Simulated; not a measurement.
Computed results, one entry a study. Some values are withheld and marked by numbers in brackets.

```json
{"subject": "Angle-resolved view of the (100) face of wurtzite AlN (28-atom slab)", "lattice_ang": [[3.113, 0.0, 0.0], [0.0, 4.981, 0.0], [0.0, 0.0, 30.0743]], "atoms": [["Al", 0.5, 0.4757, 0.7754], ["N", 0.5, 0.1234, 0.7826], ["Al", 0.0, 0.0079, 0.7567], ["N", 0.0, 0.6257, 0.7542], ["Al", 0.0, 0.499, 0.693], ["N", 0.0, 0.1194, 0.6942], ["Al", 0.5, 0.0038, 0.6648], ["N", 0.5, 0.6205, 0.6644], ["Al", 0.5, 0.5, 0.6046], ["N", 0.5, 0.12, 0.6046], ["Al", 0.0, 0.0, 0.5747], ["N", 0.0, 0.62, 0.5747], ["Al", 0.0, 0.5, 0.5149], ["N", 0.0, 0.12, 0.5149], ["Al", 0.5, 0.0, 0.4851], ["N", 0.5, 0.62, 0.4851], ["Al", 0.5, 0.5, 0.4253], ["N", 0.5, 0.12, 0.4253], ["Al", 0.0, 0.0, 0.3954], ["N", 0.0, 0.62, 0.3954], ["Al", 0.0, 0.5038, 0.3352], ["N", 0.0, 0.1205, 0.3356], ["Al", 0.5, 0.999, 0.307], ["N", 0.5, 0.6194, 0.3058], ["Al", 0.5, 0.5079, 0.2433], ["N", 0.5, 0.1257, 0.2458], ["Al", 0.0, 0.9757, 0.2246], ["N", 0.0, 0.6234, 0.2174]], "method": "DFT, PBEsol, plane-wave PAW, scalar-relativistic; PAW set soft_1", "program": "unnamed code", "settings_of_one_run": "cutoff 420 eV, 8×6×1 k-mesh, Fermi-Dirac occupations, smearing width 0.02 eV, photon energies (21.2, 60, 100, 1486.7, 8047.8) eV, gaussian fwhm 0.6 eV, lorentzian fwhm at zero 0.1 eV, lorentzian slope 0.08 eV per eV, sample temperature 300 K, light linear, emission gaussian fwhm 0.2 eV, DOS method Gaussian, spectral half width 0.15 eV, supercell matrix ([1, 0, 0], [0, 1, 0], [0, 0, 1]), primitive lattice ([3.113, 0.0, 0.0], [0.0, 4.981, 0.0], [0.0, 0.0, 30.074268]) Å, paw, PAW set soft 1", "cost": "2 runs, 2.8 min in all on 4 threads of Arm Neoverse V2, shared host (the runs of this entry)", "notes": "The program’s warnings: xc potential rough in thin density. The affinity uses the Kohn–Sham gap, which is too small, so the true affinity is lower and the true ionisation potential usually higher.", "results": {"ionisation_potential": "[1]", "electron_affinity_kohn_sham": "2.91 eV"}}
```

Q: Give the missing entries.

[1] ionisation potential (AlN): 5.72 eV. The valence top of the (100) face of wurtzite AlN (28-atom slab) lies 5.72 eV below the vacuum and the lowest empty level 2.91 eV.

[Logs are printed without paths, hosts, clocks, repeated set-up lines and the standing remarks that a program may print on its own settings, such as how far it seeks lower states.]

[Hosts, paths, dates, database ids (printed as entryN), source tags and the programs' standing remarks are cut or masked in the printed files.]

[Maps of the electrostatic potential energy from the program leave out the sawtooth potential of an applied field or a dipole correction, so their vacuum need not be flat; work functions include it.]
